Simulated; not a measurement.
# Bi2Pt: parallel and opposed starts

Aim: find out whether Bi2Pt carries moments, and which collinear order costs least.

Main program and level: unnamed code; PBEsol; plane-wave spin-polarised DFT, collinear, default PAW files, self-consistent single point.

### Step 1. Starting point

The structure is trigonal, space group P31m (No. 157). The conventional cell has a = 6.620 Å, b = 6.620 Å, c = 6.347 Å, α = 90.00°, β = 90.00°, γ = 120.00°. Nearest to Bi lie 3 Pt at 2.74 Å. Nearest to Bi lie 3 Pt at 2.81 Å. Nearest to Bi lie 3 Pt at 2.83 to 2.85 Å. Nearest to Pt lie 6 Bi at 2.74 to 2.85 Å and 2 Pt at 3.05 Å. Farther neighbours are not listed.

### Step 2. Order 1, typed as ferro +++

A self-consistent run from these starting moments shows which magnetic state they lead to.

All moments start parallel, the simplest order.

The input, input.yaml:

```yaml
crystal:
  lattice:
    - [6.6199725988, 0.0, 0.0]
    - [-3.3099862994, 5.7330644429, 0.0]
    - [0.0, 0.0, 6.34723732]
  atoms:
    - { symbol: Bi, position: [0.0, 0.0, 0.33119534] }
    - { symbol: Bi, position: [0.66666667, 0.33333333, 0.21280371] }
    - { symbol: Bi, position: [0.33333333, 0.66666667, 0.21280371] }
    - { symbol: Bi, position: [0.61254754, 0.0, 0.73392804] }
    - { symbol: Bi, position: [0.0, 0.61254754, 0.73392804] }
    - { symbol: Bi, position: [0.38745246, 0.38745246, 0.73392804] }
    - { symbol: Pt, position: [0.26570798, 0.0, 0.99990404], spin: 0.6 }
    - { symbol: Pt, position: [0.0, 0.26570798, 0.99990404], spin: 0.6 }
    - { symbol: Pt, position: [0.73429202, 0.73429202, 0.99990404], spin: 0.6 }
magnetization:
  spin_polarized: true
kpoints:
  mp_grid: { grid: [8, 8, 8] }
hamiltonian:
  xc: pbesol
scf:
  occupations: { method: fermi_dirac, width: 0.15 }
  lower_state_search: "off"
checkpoint:
  write: ground.run
  compress: false
  write_wavefunctions: false
  write_every: 100000
output:
  write_density: true
  write_potential: true
  elf: true
  volumetric_format: npy
```

Command:

```console
$ dft run input.yaml --threads 8 --pin off --max-ram 16384MiB --backend cpu --events-out ev --progress --plain --runs-dir out
```

Numbers of over 12 decimals in the logs are rounded to 6 here.

The program printed:

```text
band count auto-derived: 90 (N_el = 144.0; filled up to band 72; 88 by the electrons, moments and atoms)
Engine: dft, aarch64-unknown-linux-gnu
Pseudopotentials: kind: paw
Pseudopotential: Bi, paw, valence charge 15, recommended cutoff 420 eV (normal), Bi.paw
Pseudopotential: Pt, paw, valence charge 18, recommended cutoff 420 eV (normal), Pt.paw
Functional definition: PBEsol
  exchange = pbesol_x
  correlation = pbesol_c
Crystal: 9 atoms, lattice volume = 240.895 Å³
Basis set: ecut = 420 eV, 4665 PW (Γ)
Bands: 90, of which v1, the nominal top of the filled ones, is band 72 counted from 1 (71 counted from 0)
Symmetry: 6 space group operations
Space group: P31m (ITA 157), of the structure as read, at distance tolerance 6.2e-5 Å
Magnetic group: BNS 157.53 (UNI 1283), of the structure as read, at distance tolerance 6.2e-5 Å
k-points: 65 of 512 (time reversal used)
Non-local potential: Bi, projectors of the file, l = 0: 2, l = 1: 2, l = 2: 2, l = 3: 2
Non-local potential: Pt, projectors of the file, l = 0: 3, l = 1: 2, l = 2: 2, l = 3: 1
PAW form: soft (Blöchl's): semilocal exchange-correlation on the pseudo side does not see the compensation charge
PAW frozen core: Bi, regenerated for the run's functional, and the local potential with it (the file was generated under x = pbe(κ = 0.804, μ = 0.219515), c = pbe(β = 0.066725))
PAW frozen core: Pt, regenerated for the run's functional, and the local potential with it (the file was generated under x = pbe(κ = 0.804, μ = 0.219515), c = pbe(β = 0.066725))
PAW one-centre angular grid: Bi, 590 points (default); XC on 64 Gauss nodes
PAW one-centre angular grid: Pt, 590 points (default); XC on 64 Gauss nodes
Initial density: superposition of atomic densities (chi_scale 0.1, normalization cell)
Starting moments: Σ|m| = 1.8 μB on 3 of 9 sites
Initial wavefunctions: pseudopotential atomic-orbital guess
Functional: x = pbesol(κ = 0.804, μ = 0.123457), c = pbesol(β = 0.046)
iter 1 solved again at ethr=2.53e-3 eV; its pass at ethr=3.10e-3 eV (dr2=3.65e0 eV) is discarded
SCF iter   1: F=—  HF=-110606.515124 eV  |F-HF|=—  |Δ(HF+E_count)|=         —  Δρ=3.10e-2 (↑3.10e-2 ↓1.56e-2)  dr2=3.68e0  dr2_m=4.38e-1  M=0.178 μB ∫|m|=0.360 μB  β_m=0.30  ethr=2.53e-3  ⟨swp⟩=2.0  Hψ=59256  notcnv=0
preconditioner: auto → Kerker (q_TF=auto, 2.504 Å⁻¹)  [metal: Δε(μ)=0.020 eV  Ē_g=17.556 eV  σ=0.150 eV  W_gap=0.03  n_scr=70 (ndim 8)  ℏωp=26.2 eV  f_vac=0.000  D(μ)=3.62/eV (n_scr^D=20)]
spin=Collinear: Kerker preconditioning applied to the charge; magnetization (m = ρ↑ − ρ↓) channel mixes plain (no charge-response kernel on spin).
SCF iter   2: F=—  HF=-110605.977139 eV  |F-HF|=—  |Δ(HF+E_count)|=   5.38e-1  Δρ=1.90e-2 (↑1.90e-2 ↓1.21e-2)  dr2=1.51e0  dr2_m=2.44e-1  M=0.119 μB ∫|m|=0.261 μB  β_m=0.30  ethr=2.53e-3  ⟨swp⟩=2.0  Hψ=12929  notcnv=0
SCF iter   3: F=—  HF=-110605.745172 eV  |F-HF|=—  |Δ(HF+E_count)|=   2.32e-1  Δρ=1.06e-2 (↑8.76e-3 ↓1.06e-2)  dr2=8.13e-1  dr2_m=1.35e-1  M=0.081 μB ∫|m|=0.190 μB  β_m=0.30  ethr=1.05e-3  ⟨swp⟩=2.0  Hψ=15977  notcnv=0  defer=6
SCF iter   4: F=—  HF=-110605.600014 eV  |F-HF|=—  |Δ(HF+E_count)|=   1.45e-1  Δρ=7.06e-3 (↑7.06e-3 ↓4.62e-3)  dr2=5.55e-2  dr2_m=7.17e-2  M=0.063 μB ∫|m|=0.157 μB  β_m=0.30  ethr=5.65e-4  ⟨swp⟩=2.0  Hψ=14786  notcnv=0  defer=260
SCF iter   5: F=—  HF=-110605.602860 eV  |F-HF|=—  |Δ(HF+E_count)|=   2.85e-3  Δρ=4.62e-3 (↑4.62e-3 ↓4.18e-3)  dr2=2.21e-2  dr2_m=3.95e-2  M=0.045 μB ∫|m|=0.121 μB  β_m=0.30  ethr=3.85e-5  ⟨swp⟩=2.1  Hψ=14733  notcnv=0  defer=294
SCF iter   6: F=—  HF=-110605.606228 eV  |F-HF|=—  |Δ(HF+E_count)|=   3.37e-3  Δρ=3.20e-3 (↑3.16e-3 ↓3.20e-3)  dr2=2.58e-3  dr2_m=2.17e-2  M=0.033 μB ∫|m|=0.094 μB  β_m=0.30  ethr=1.53e-5  ⟨swp⟩=2.0  Hψ=19204  notcnv=0  defer=294
SCF iter   7: F=—  HF=-110605.608320 eV  |F-HF|=—  |Δ(HF+E_count)|=   2.09e-3  Δρ=2.41e-3 (↑2.30e-3 ↓2.41e-3)  dr2=8.58e-4  dr2_m=1.20e-2  M=0.024 μB ∫|m|=0.074 μB  β_m=0.30  ethr=1.79e-6  ⟨swp⟩=2.3  Hψ=17908  notcnv=0  defer=294
SCF iter   8: F=—  HF=-110605.609680 eV  |F-HF|=—  |Δ(HF+E_count)|=   1.36e-3  Δρ=1.78e-3 (↑1.71e-3 ↓1.78e-3)  dr2=1.64e-4  dr2_m=6.67e-3  M=0.017 μB ∫|m|=0.057 μB  β_m=0.30  ethr=5.96e-7  ⟨swp⟩=2.0  Hψ=19671  notcnv=0  defer=294
Mixer restart at iter 8: flushing history
spin-set hold released at iteration 8 (site moments contracting): the magnetisation degrees of freedom join the quasi-Newton model from the next iteration; the mixer history was flushed
SCF iter   9: F=—  HF=-110605.610594 eV  |F-HF|=—  |Δ(HF+E_count)|=   9.15e-4  Δρ=1.33e-3 (↑1.27e-3 ↓1.33e-3)  dr2=1.04e-4  dr2_m=3.71e-3  M=0.013 μB ∫|m|=0.045 μB  β_m=0.65  ethr=1.14e-7  ⟨swp⟩=2.0  Hψ=13990  notcnv=0  defer=294
SCF iter  10: F=—  HF=-110605.611779 eV  |F-HF|=—  |Δ(HF+E_count)|=   1.18e-3  Δρ=4.97e-5 (↑4.97e-5 ↓4.42e-5)  dr2=1.24e-5  dr2_m=3.79e-6  M=-0.001 μB ∫|m|=0.004 μB  β_m=0.82  ethr=7.20e-8  ⟨swp⟩=2.0  Hψ=21146  notcnv=0  defer=296
SCF iter  11: F=—  HF=-110605.611556 eV  |F-HF|=—  |Δ(HF+E_count)|=   2.22e-4  Δρ=2.01e-5 (↑1.73e-5 ↓2.01e-5)  dr2=6.11e-6  dr2_m=4.11e-7  M=-0.000 μB ∫|m|=0.002 μB  β_m=0.91  ethr=8.60e-9  ⟨swp⟩=2.0  Hψ=17710  notcnv=0  defer=357
SCF iter  12: F=—  HF=-110605.611557 eV  |F-HF|=—  |Δ(HF+E_count)|=   3.79e-7  Δρ=9.88e-6 (↑9.48e-6 ↓9.88e-6)  dr2=1.81e-6  dr2_m=1.21e-9  M=-0.000 μB ∫|m|=0.000 μB  β_m=0.89  ethr=4.24e-9  ⟨swp⟩=2.0  Hψ=13265  notcnv=0  defer=357
SCF iter  13: F=—  HF=-110605.611557 eV  |F-HF|=—  |Δ(HF+E_count)|=   2.36e-7  Δρ=6.12e-6 (↑6.12e-6 ↓3.72e-6)  dr2=4.94e-7  dr2_m=2.22e-8  M=0.000 μB ∫|m|=0.000 μB  β_m=0.94  ethr=1.26e-9  ⟨swp⟩=2.0  Hψ=14411  notcnv=0  defer=357
iter 14 did not close the SCF: its close was put off for a magnetic moment that had not settled (scf_convergence_deferred on its scf_iter line)
SCF iter  14: F=-110605.611557 eV  HF=-110605.611557 eV  |F-HF|=6.34e-9  |Δ(HF+E_count)|=   2.89e-8  Δρ=9.76e-7 (↑9.76e-7 ↓9.09e-7)  dr2=1.07e-8  dr2_m=1.27e-9  M=0.000 μB ∫|m|=0.000 μB  β_m=0.94  ethr=6.94e-11  ⟨swp⟩=8.2  Hψ=36731  notcnv=0
SCF iter  15: F=-110605.611557 eV  HF=-110605.611557 eV  |F-HF|=3.93e-10  |Δ(HF+E_count)|=  1.89e-10  Δρ=2.08e-7 (↑1.73e-7 ↓2.08e-7)  dr2=6.74e-10  dr2_m=2.02e-11  M=0.000 μB ∫|m|=0.000 μB  ethr=7.42e-12  ⟨swp⟩=1.0  Hψ=30121  notcnv=0
WARN: the starting moments were not kept: the SCF closed with an absolute magnetisation of 1.1e-5 μB, where they sum to 1.8 μB in size (3 sites). That is at most 0.1 of that sum. Measured as dr2_m measures the in/out step, that magnetisation stands 2.8e-12 eV from none, at or under the dr2_threshold of 1.0e-7 eV: it is no larger than a step whose dr2_m would equal this threshold. The system may hold no moment; this S [...]
SCF 1 converged in 15 iterations: F = -110605.611557 eV  dr2 = 6.74e-10
  greatest PAW one-centre occupation: 1.000 electrons in one spin orbital (limit 2), on the Pt atom at site 8 (counted from 0), in its partial waves of l = 0
SCF converged after 15 iterations
Magnetization: 0.0000 μB (72.0000 up, 72.0000 down)
Absolute magnetization: 0.0000 μB (∫|ρ↑−ρ↓|, with the PAW one-centre terms)
Spin contamination: 0.0000 ħ² per cell (⟨S²⟩ above its minimum at these occupations)
Per-site moments (μB) at R_I (Å): [(-2.849970579673251e-7, 1.130860), (6.958562219709531e-7, 1.158215), (6.958562223024827e-7, 1.158215), (-5.107183452316626e-8, 1.167547), (-5.1071834320793277e-8, 1.167547), (-5.1071834350377444e-8, 1.167547), (-5.6015932857062e-7, 1.130860), (-5.601593283695934e-7, 1.130860), (-5.601593285411682e-7, 1.130860)]
Free energy (F): -110605.611557 eV
Harris-Foulkes:  -110605.611557 eV  (|F-HF|=3.93e-10)
Internal energy: -110605.333170 eV  (E = F + TS)
E sigma→0 (E₀):  -110605.472363 eV
Entropy (-TS):   -0.278387 eV (-30.932 meV/atom)
Fermi energy:    13.090737 eV
--- Per-component energies (eV) ---
  E_band       = -1307.624996
  E_kinetic    = 3733.430913
  E_local      = -16976.463805  (includes V_loc(G=0)·N_el)
  E_nonlocal   = 3983.606746
  E_hartree    = 6164.142934
  E_xc         = -1682.273574
  E_vxc        = -1771.907599  (∫ρ·V_xc dr)
  E_paw        = -91011.217048  (= ΣΔE_a)
  E_vpaw       = -2604.574413  (= ΣTr[D̂ρ^β])
  E_aug_tail   = -0.002189  (compensation charges beyond the density's cutoff)
  E_ewald      = -14817.956605
  E_core_change = 1.399457  (= ΣΔE_core)
  E_smearing   = -0.278387  (= −TS)
  E_closure    = 0.000000  (closes the sum)
  Σ components = -110605.611557   (vs F -110605.611557, Δ=0.00e0)
--- Band table (eV; the first three rows and the last of 130) ---
  k-point 0 ↑: bands = [... 68 lower, 11.9628, 11.9630, 12.3821, 12.3821, 13.4721, 13.4721, 13.7294, 13.8082, ... 14 higher]
  k-point 1 ↑: bands = [... 68 lower, 11.7503, 11.9424, 12.1469, 12.1469, 13.8628, 13.8628, 13.9012, 14.1033, ... 14 higher]
  k-point 2 ↑: bands = [... 68 lower, 11.3246, 11.8491, 11.8491, 11.9016, 13.9525, 14.3521, 14.5974, 14.5974, ... 14 higher]
  k-point 64 ↓: bands = [... 68 lower, 11.2078, 11.6093, 11.9795, 12.1878, 13.6176, 13.7256, 14.0168, 15.1441, ... 14 higher]
```

Elapsed: 1.7 min, on 8 threads of Arm Neoverse N1, shared host; peak memory 2.3 GiB; 13 min of CPU time.

The site moment vanishes on all atoms.

The run ends non-magnetic by the rule used here (no moment over 0.15 μB; the largest is 0.000).

Valence density in the ac plane at fractional y = 0.000, with atoms of Bi and Pt within 0.2 Å of it. It is the smooth field of the valence electrons, not physical close to the nuclei.

Ten even steps from '0' (0 e/Å³) to '9' (11 e/Å³), each cell a mean:
```
000488410000000000
000133100000000000
000000000022100000
000000000256410000
000000000256410000
000000000134300000
000000000011000000
000000000000000000
000000000000000000
320000000000000012
641000000000000025
641000000000000025
420000000000000013
100000000000000000
000011000000000000
000266300000000000
001599510000000000
```
Columns run along a (6.6 Å), rows up along c (6.3 Å). Atoms in or near the plane, at fractional coordinates: Bi at (0.00, 0.33), Bi at (0.61, 0.73), Pt at (0.27, 0.00).

ELF in the ac plane at fractional y = 0.000, with atoms of Bi and Pt within 0.2 Å of it. It is the smooth field of the valence electrons, not physical close to the nuclei.

Values, 9 rows by 16 columns, each cell a mean:
```
0.19 0.24 0.40 0.59 0.63 0.55 0.38 0.36 0.32 0.29 0.30 0.31 0.32 0.28 0.23 0.19
0.11 0.17 0.27 0.34 0.34 0.29 0.33 0.37 0.36 0.25 0.25 0.36 0.37 0.30 0.19 0.13
0.05 0.06 0.10 0.15 0.18 0.21 0.33 0.42 0.34 0.15 0.16 0.32 0.43 0.29 0.12 0.05
0.31 0.25 0.15 0.08 0.06 0.08 0.23 0.44 0.49 0.44 0.43 0.47 0.39 0.22 0.20 0.28
0.48 0.50 0.46 0.28 0.10 0.04 0.07 0.17 0.31 0.37 0.37 0.29 0.24 0.36 0.48 0.49
0.18 0.29 0.44 0.36 0.19 0.09 0.08 0.08 0.08 0.09 0.09 0.13 0.28 0.42 0.41 0.17
0.20 0.31 0.38 0.36 0.29 0.23 0.20 0.16 0.10 0.07 0.06 0.10 0.23 0.34 0.37 0.23
0.33 0.32 0.34 0.38 0.42 0.37 0.31 0.28 0.17 0.08 0.07 0.11 0.20 0.28 0.31 0.32
0.24 0.25 0.41 0.62 0.67 0.64 0.44 0.32 0.23 0.12 0.12 0.18 0.22 0.24 0.25 0.24
```
Columns run along a (6.6 Å), rows up along c (6.3 Å). Atoms in or near the plane, at fractional coordinates: Bi at (0.00, 0.33), Bi at (0.61, 0.73), Pt at (0.27, 0.00).

### Step 3. Order 2, typed as ferri ++−

Now an order with opposed moments, at the same cutoff and smearing.

input.yaml, as its differences from that of step 2:

```diff
@@ -14,3 +14,3 @@
     - { symbol: Pt, position: [0.0, 0.26570798, 0.99990404], spin: 0.6 }
-    - { symbol: Pt, position: [0.73429202, 0.73429202, 0.99990404], spin: 0.6 }
+    - { symbol: Pt, position: [0.73429202, 0.73429202, 0.99990404], spin: -0.6 }
 magnetization:
@@ -29,6 +29 @@
   write_every: 100000
-output:
-  write_density: true
-  write_potential: true
-  elf: true
-  volumetric_format: npy
```

The program printed:

```text
[...]
Crystal: 9 atoms, lattice volume = 240.895 Å³
Basis set: ecut = 420 eV, 4665 PW (Γ)
Bands: 90, of which v1, the nominal top of the filled ones, is band 72 counted from 1 (71 counted from 0)
Symmetry: 2 space group operations
[...]
k-points: 150 of 512 (time reversal used)
[...]
Starting moments: Σ|m| = 1.8 μB on 3 of 9 sites
[...]
SCF iter  15: F=-110605.611557 eV  HF=-110605.611557 eV  |F-HF|=3.49e-10  |Δ(HF+E_count)|=  1.31e-10  Δρ=2.01e-7 (↑1.90e-7 ↓2.01e-7)  dr2=6.67e-10  dr2_m=2.15e-11  M=0.000 μB ∫|m|=0.000 μB  ethr=6.73e-12  ⟨swp⟩=1.0  Hψ=81534  notcnv=0
[...]
SCF 1 converged in 15 iterations: F = -110605.611557 eV  dr2 = 6.67e-10
[...]
SCF converged after 15 iterations
Magnetization: 0.0000 μB (72.0000 up, 72.0000 down)
Absolute magnetization: 0.0000 μB (∫|ρ↑−ρ↓|, with the PAW one-centre terms)
[...]
Per-site moments (μB) at R_I (Å): [(-9.135839406828487e-8, 1.130860), (2.81530006854314e-7, 1.158215), (2.8153000699219706e-7, 1.158215), (-1.2176131930112e-7, 1.167547), (-1.217613190944412e-7, 1.167547), (2.431532720674145e-7, 1.167547), (-6.415951198354756e-7, 1.130860), (-6.415951197665649e-7, 1.130860), (1.285945397798112e-7, 1.130860)]
Free energy (F): -110605.611557 eV
[...]
Internal energy: -110605.333170 eV  (E = F + TS)
E sigma→0 (E₀):  -110605.472363 eV
Entropy (-TS):   -0.278387 eV (-30.932 meV/atom)
Fermi energy:    13.090737 eV
[...]
```

The job ended after 3.1 min (8 threads; peak memory 4.1 GiB).

The site moment vanishes on all atoms.

The run ends non-magnetic by the rule used here (no moment over 0.15 μB; the largest is 0.000).

(Part 1 of 2 ends here.)

[Logs and program files are shortened in this print: banners, set-up blocks, solver, clock and traceback lines can be left out without a mark of their own.]

[Logs are printed without paths, hosts, clocks, repeated set-up lines and the standing remarks that a program may print on its own settings, such as how far it seeks lower states.]

[Hosts, paths, dates, database ids (printed as entryN), source tags and the programs' standing remarks are cut or masked in the printed files.]

[Where a cell is said to come from a database of computed structures, the database is the Materials Project.]
